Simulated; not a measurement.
# Rb2CdSe2O6 (R-3m): G0W0 against the exchange fraction of its start

How do the start's gap and the G0W0 gap of Rb2CdSe2O6 (R-3m) follow the exact-exchange fraction?

Main program and level: unnamed code; G0W0 on a series of starts, plane waves, PAW.

Report form: the programs' logs are mostly left out.

### 1. The starting structure

It takes space group R-3m (No. 166, trigonal). The conventional cell has a = 5.750 Å, b = 5.750 Å, c = 19.669 Å, α = 90.00°, β = 90.00°, γ = 120.00°. Nearest to Rb lie 9 O at 2.94 to 3.09 Å. Nearest to Cd lie 6 O at 2.34 Å. Se has 3 O at 1.72 Å nearest. Nearest to O lie 1 Se at 1.72 Å and 1 Cd at 2.34 Å and 3 Rb at 2.94 to 3.09 Å. Farther neighbours and most contacts between anions are not listed.

Geometry: measured cell, ions relaxed with PBE. The runs that relaxed it are not among those shown.

### 2. Start PBE

G0W0 replaces the xc potential by the self-energy, built once from these orbitals. Only a window of levels is corrected, while the sums run over the empty bands that the input names. This step takes PAW set soft_1 files.

This step: G0W0 on PBE, plane waves, PAW; PAW set soft_1.

input.yaml

```yaml
crystal:
  lattice:
    - [2.87515, 1.6599686265, 6.5561666667]
    - [-2.87515, 1.6599686265, 6.5561666667]
    - [0.0, -3.3199372529, 6.5561666667]
  atoms:
    - { symbol: Rb, position: [0.8022665693, 0.8022665693, 0.8022665693] }
    - { symbol: Rb, position: [0.1977334307, 0.1977334307, 0.1977334307] }
    - { symbol: Cd, position: [0.0, 0.0, 0.0] }
    - { symbol: Se, position: [0.6258540386, 0.6258540386, 0.6258540386] }
    - { symbol: Se, position: [0.3741459614, 0.3741459614, 0.3741459614] }
    - { symbol: O, position: [0.7448088786, 0.27651698, 0.7448088786] }
    - { symbol: O, position: [0.7448088786, 0.7448088786, 0.27651698] }
    - { symbol: O, position: [0.27651698, 0.7448088786, 0.7448088786] }
    - { symbol: O, position: [0.2551911214, 0.72348302, 0.2551911214] }
    - { symbol: O, position: [0.72348302, 0.2551911214, 0.2551911214] }
    - { symbol: O, position: [0.2551911214, 0.2551911214, 0.72348302] }
kpoints:
  mp_grid: { grid: [4, 4, 4] }
hamiltonian:
  xc: pbe
  pseudopotentials: { kind: paw, paw: { folder: soft_1 } }
scf:
  occupations: { method: fixed }
gw:
  n_empty_bands: 783
  ecut_chi: 150.0
  qp_bands: [v3, c3]
  qp_kpoints: band_edges
  screening: { model: contour_deformation }
```

Command:

```console
$ dft run input.yaml --threads 4 --pin off --max-ram 138240MiB --backend cuda --events-out ev --progress --plain --runs-dir out --devices 1 --max-vram 26GiB
```

The job ended after 1.8 min (1 × NVIDIA H100 80GB HBM3 (shared by 3 runs) with 4 threads of AMD EPYC 7R13 (Zen 3), shared host; peak memory 3.3 GiB; 3.2 min of CPU time).

This step gave:

```
bands summed                                 : 836
RPA ε∞ on this mesh (eigenvalues)            : 2.658, 3.318, 3.318
plane waves in the screening matrix          : 781
q-points in the mesh                         : 64
G0W0 gap on the mesh                         : 5.801 eV
k of the valence top                         : 0.25, -0.5, -0.25
k of the conduction bottom                   : 0, 0, 0
starting gap on the mesh                     : 3.882 eV
Z at the valence top                         : 0.7634
Z at the conduction bottom                   : 0.8312
least direct G0W0 gap on the computed points : 5.892 eV
```

The gap on the mesh goes from 3.88 eV to 5.80 eV, a correction of +1.92 eV. Between the two edge states, bare exchange in place of the xc potential would open the gap by 9.42 eV, and correlation takes back 7.51 eV.

### 3. Start PBE with 5 % screened exact exchange

The share of exact exchange in the start is moved, to follow start and result together. These starts are built on PBE, whatever the semilocal base run was.

This step: G0W0 on PBE with a share 0.05 of screened exact exchange (omega 0.2078 1/A), plane waves, PAW; PAW set soft_1.

Edit input.yaml of step 2 so:

```diff
@@ -20,3 +20,6 @@
 hamiltonian:
-  xc: pbe
+  xc:
+    exchange: pbe
+    correlation: pbe
+    exx: { coeff: 0.05, omega: 0.2078 }
   pseudopotentials: { kind: paw, paw: { folder: soft_1 } }
```

Elapsed: 3.5 min, on 1 × NVIDIA H100 80GB HBM3 (shared by 3 runs) with 4 threads; peak memory 4 GiB.

This step gave:

| Property | Result |
| --- | --- |
| bands summed | 836 |
| RPA ε∞ on this mesh (eigenvalues) | 2.591, 3.193, 3.193 |
| plane waves in the screening matrix | 781 |
| q-points in the mesh | 64 |
| G0W0 gap on the mesh | 5.981 eV |
| k of the valence top | 0.25, -0.5, -0.25 |
| k of the conduction bottom | 0, 0, 0 |
| starting gap on the mesh | 4.189 eV |
| Z at the valence top | 0.7723 |
| Z at the conduction bottom | 0.8372 |
| least direct G0W0 gap on the computed points | 6.086 eV |

Against the run with 4×4×4 mesh, 783 empty bands, screening to 150 eV, PAW set soft_1 files on PBE, the gap moves by +0.18 eV, while the start moved by +0.31 eV.

### 4. Start PBE with 15 % screened exact exchange

This step: G0W0 on PBE with a share 0.15 of screened exact exchange (omega 0.2078 1/A), plane waves, PAW; PAW set soft_1.

Edit input.yaml of step 3 so:

```diff
@@ -23,3 +23,3 @@
     correlation: pbe
-    exx: { coeff: 0.05, omega: 0.2078 }
+    exx: { coeff: 0.15, omega: 0.2078 }
   pseudopotentials: { kind: paw, paw: { folder: soft_1 } }
```

It took 3 min on 1 × NVIDIA H100 80GB HBM3 (shared by 3 runs) with 4 threads; peak memory 4 GiB.

Numbers from this step:

| Quantity | Value |
| --- | --- |
| bands summed | 836 |
| RPA ε∞ on this mesh (eigenvalues) | 2.470, 2.978, 2.978 |
| plane waves in the screening matrix | 781 |
| G0W0 gap on the mesh | 6.328 eV |
| k of the valence top | 0.25, -0.5, -0.25 |
| k of the conduction bottom | 0, 0, 0 |
| starting gap on the mesh | 4.817 eV |
| least direct G0W0 gap on the computed points | 6.453 eV |

Against the run with 4×4×4 mesh, 783 empty bands, screening to 150 eV, PAW set soft_1 files on PBE with 5 % screened exact exchange, the gap moves by +0.35 eV, while the start moved by +0.63 eV.

### 5. Start PBE with 30 % screened exact exchange

This step: G0W0 on PBE with a share 0.3 of screened exact exchange (omega 0.2078 1/A), plane waves, PAW; PAW set soft_1.

Edit input.yaml of step 4 so:

```diff
@@ -23,3 +23,3 @@
     correlation: pbe
-    exx: { coeff: 0.15, omega: 0.2078 }
+    exx: { coeff: 0.3, omega: 0.2078 }
   pseudopotentials: { kind: paw, paw: { folder: soft_1 } }
```

Wall time 3.2 min (1 × NVIDIA H100 80GB HBM3 (shared by 3 runs) with 4 threads); peak memory 4 GiB; 5.1 min of CPU time.

Numbers from this step:

- bands summed: 836
- RPA ε∞ on this mesh (eigenvalues): 2.318, 2.721, 2.721
- plane waves in the screening matrix: 781
- G0W0 gap on the mesh: 6.815 eV
- k of the valence top: 0.25, -0.5, -0.25
- k of the conduction bottom: 0, 0, 0
- starting gap on the mesh: 5.789 eV
- least direct G0W0 gap on the computed points: 6.946 eV

Against the run with 4×4×4 mesh, 783 empty bands, screening to 150 eV, PAW set soft_1 files on PBE with 15 % screened exact exchange, the gap moves by +0.49 eV, while the start moved by +0.97 eV.

### 6. Start PBE with 40 % screened exact exchange

This step: G0W0 on PBE with a share 0.4 of screened exact exchange (omega 0.2078 1/A), plane waves, PAW; PAW set soft_1.

Edit input.yaml of step 5 so:

```diff
@@ -23,3 +23,3 @@
     correlation: pbe
-    exx: { coeff: 0.3, omega: 0.2078 }
+    exx: { coeff: 0.4, omega: 0.2078 }
   pseudopotentials: { kind: paw, paw: { folder: soft_1 } }
```

Wall time 3.3 min (1 × NVIDIA H100 80GB HBM3 (shared by 3 runs) with 4 threads); peak memory 4 GiB; 5.7 min of CPU time.

Numbers from this step:

```yaml
bands_summed: 836
rpa_eps_infinity_on_this_mesh_eigenvalues: 2.232, 2.582, 2.582
plane_waves_in_the_screening_matrix: 781
g0w0_gap_on_the_mesh: 7.120 eV
k_of_the_valence_top: 0.25, -0.5, -0.25
k_of_the_conduction_bottom: 0, 0, 0
starting_gap_on_the_mesh: 6.454 eV
least_direct_g0w0_gap_on_the_computed_points: 7.254 eV
```

Against the run with 4×4×4 mesh, 783 empty bands, screening to 150 eV, PAW set soft_1 files on PBE with 30 % screened exact exchange, the gap moves by +0.30 eV, while the start moved by +0.66 eV.

### 7. Start PBE with 90 % screened exact exchange

This step: G0W0 on PBE with a share 0.9 of screened exact exchange (omega 0.2078 1/A), plane waves, PAW; PAW set soft_1.

Edit input.yaml of step 6 so:

```diff
@@ -23,3 +23,3 @@
     correlation: pbe
-    exx: { coeff: 0.4, omega: 0.2078 }
+    exx: { coeff: 0.9, omega: 0.2078 }
   pseudopotentials: { kind: paw, paw: { folder: soft_1 } }
```

Elapsed: 4.4 min, on 1 × NVIDIA H100 80GB HBM3 (shared by 3 runs) with 4 threads; peak memory 3.5 GiB; 7.2 min of CPU time.

This step gave:

| Item | Value |
| --- | --- |
| bands summed | 836 |
| RPA ε∞ on this mesh (eigenvalues) | 1.923, 2.119, 2.119 |
| plane waves in the screening matrix | 781 |
| G0W0 gap on the mesh | 8.463 eV |
| k of the valence top | 0.25, -0.5, -0.25 |
| k of the conduction bottom | 0, 0, 0 |
| starting gap on the mesh | 9.456 eV |
| least direct G0W0 gap on the computed points | 8.533 eV |

Against the run with 4×4×4 mesh, 783 empty bands, screening to 150 eV, PAW set soft_1 files on PBE with 40 % screened exact exchange, the gap moves by +1.34 eV, while the start moved by +3.00 eV.

### 8. The series

All with 4×4×4 mesh, 783 empty bands, screening to 150 eV, PAW set soft_1 files. The hybrids mix exact exchange into PBE, at short range alone; the row at zero is PBE. Times are wall times on 1 × NVIDIA H100 80GB HBM3 (shared by 3 runs) with 4 threads of AMD EPYC 7R13 (Zen 3), shared host, good to a factor of about two.

```tsv
exact-exchange fraction	starting gap (eV)	G0W0 gap (eV)	shift (eV)	mean RPA ε∞	time
0	3.88	5.80	+1.92	3.10	1.8 min
0.05	4.19	5.98	+1.79	2.99	3.5 min
0.15	4.82	6.33	+1.51	2.81	3 min
0.3	5.79	6.81	+1.03	2.59	3.2 min
0.4	6.45	7.12	+0.67	2.47	3.3 min
0.9	9.46	8.46	−0.99	2.05	4.4 min
```

How the two edges are built up, in eV (the quasiparticle level is the starting level plus Σx plus Σc less Vxc):

```tsv
run	edge	start	Σx	Σc	Vxc	Z	QP
PBE	valence top	5.61	-24.47	3.46	-19.95	0.76	4.55
PBE	conduction bottom	9.49	-10.02	-4.05	-14.93	0.83	10.36
PBE with 90 % screened exact exchange	valence top	1.86	-23.37	1.95	-22.66	0.87	3.11
PBE with 90 % screened exact exchange	conduction bottom	11.78	-7.94	-3.33	-11.06	0.90	11.57
```

For a hybrid start, Vxc holds its share of exact exchange. Where G0W0 reorders the edges (PBE with 90 % screened exact exchange), the two states listed lie further apart at the start than the starting gap.

### 9. What came out

- PBE: start 3.88 eV, G0W0 5.80 eV
- PBE with 5 % screened exact exchange: start 4.19 eV, G0W0 5.98 eV
- PBE with 15 % screened exact exchange: start 4.82 eV, G0W0 6.33 eV
- PBE with 30 % screened exact exchange: start 5.79 eV, G0W0 6.81 eV
- PBE with 40 % screened exact exchange: start 6.45 eV, G0W0 7.12 eV
- PBE with 90 % screened exact exchange: start 9.46 eV, G0W0 8.46 eV
- known limits: not at the basis limit; d shell near the gap, gap tends to lie low; no spin-orbit coupling

From 0 to 0.9 the starting gap changes by +5.57 eV and the G0W0 gap by +2.66 eV, while the mean ε∞ goes from 3.10 to 2.05. Bands and cutoff are finite, so the gap is not at the basis limit. The miss can reach some tenths of an eV and take either sign; the mesh is an error of its own. A d shell, filled or nearly so, lies near the gap. One-shot GW converges very slowly in bands there, not always from below, and on a semilocal start the gap tends to come out low; starts rich in exact exchange can overshoot instead. The many-body steps are scalar-relativistic: spin-orbit coupling is not in them.

[Paths, hosts, dates, memory and timing lines, banners, echoed tables and standing remarks are left out of the program output.]

[Logs are printed without paths, hosts, clocks, repeated set-up lines and the standing remarks that a program may print on its own settings, such as how far it seeks lower states.]

[Runs of the session that timed out or met a known fault of the program may be left out.]

[Cells called generated may have been cut or substituted from an entry of the Crystallography Open Database or the Materials Project.]

[Hosts, paths, dates, database ids (printed as entryN), source tags and the programs' standing remarks are cut or masked in the printed files.]
